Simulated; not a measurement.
Records of electronic-structure calculations.

```
! title: Optical response of TaCuP2 (model structure)
! method: DFT, PBE, plane-wave PAW, default files, scalar-relativistic, independent-particle optical response without local fields (and 2 further levels or steps)
! program: unnamed code
! settings of one run: response mesh 16×16×16, line width 0.1 eV, carrier damping 0.1 eV, cutoff 420 eV, Fermi-Dirac occupations, smearing width 0.05 eV, geometry relaxed
! cost: 3 runs, 2.5 min in all on 4 threads of AMD EPYC 9R45, shared host (the runs of this entry)
! notes: The structure was built from a prototype and need not be the compound’s stable phase. The program’s warnings: optics on partly filled bands. The Fermi-Dirac width of 0.05 eV acts as an electron temperature of 580 K in the carriers’ term. In the base run ε includes the program’s bounded estimate of what the bands above those summed add. Along x the bare Drude plasma energy is 3.4 eV; Re ε first rises through zero at 0.61 eV, far lower, because interband transitions screen the carriers. Im ε is 25 there, so the loss peak at that energy is weak. Spin-orbit coupling is left out although heavy atoms are present.
! gap on the path: 0 eV
! main peak of the optical conductivity above 1 eV, first axis: 1.47 eV
! Drude plasma energy, first axis: 3.41 eV
CELL_PARAMETERS angstrom
1.60779 0.92826 7.83198
-1.60779 0.92826 7.83198
0.00000 -1.85652 7.83198
ATOMIC_POSITIONS crystal
Ta 0.50000 0.50000 0.50000
Cu 0.00000 0.00000 0.00000
P 0.90583 0.90583 0.90583
P 0.09417 0.09417 0.09417
```

[Logs are printed without paths, hosts, clocks, repeated set-up lines and the standing remarks that a program may print on its own settings, such as how far it seeks lower states.]

[Hosts, paths, dates, database ids (printed as entryN), source tags and the programs' standing remarks are cut or masked in the printed files.]
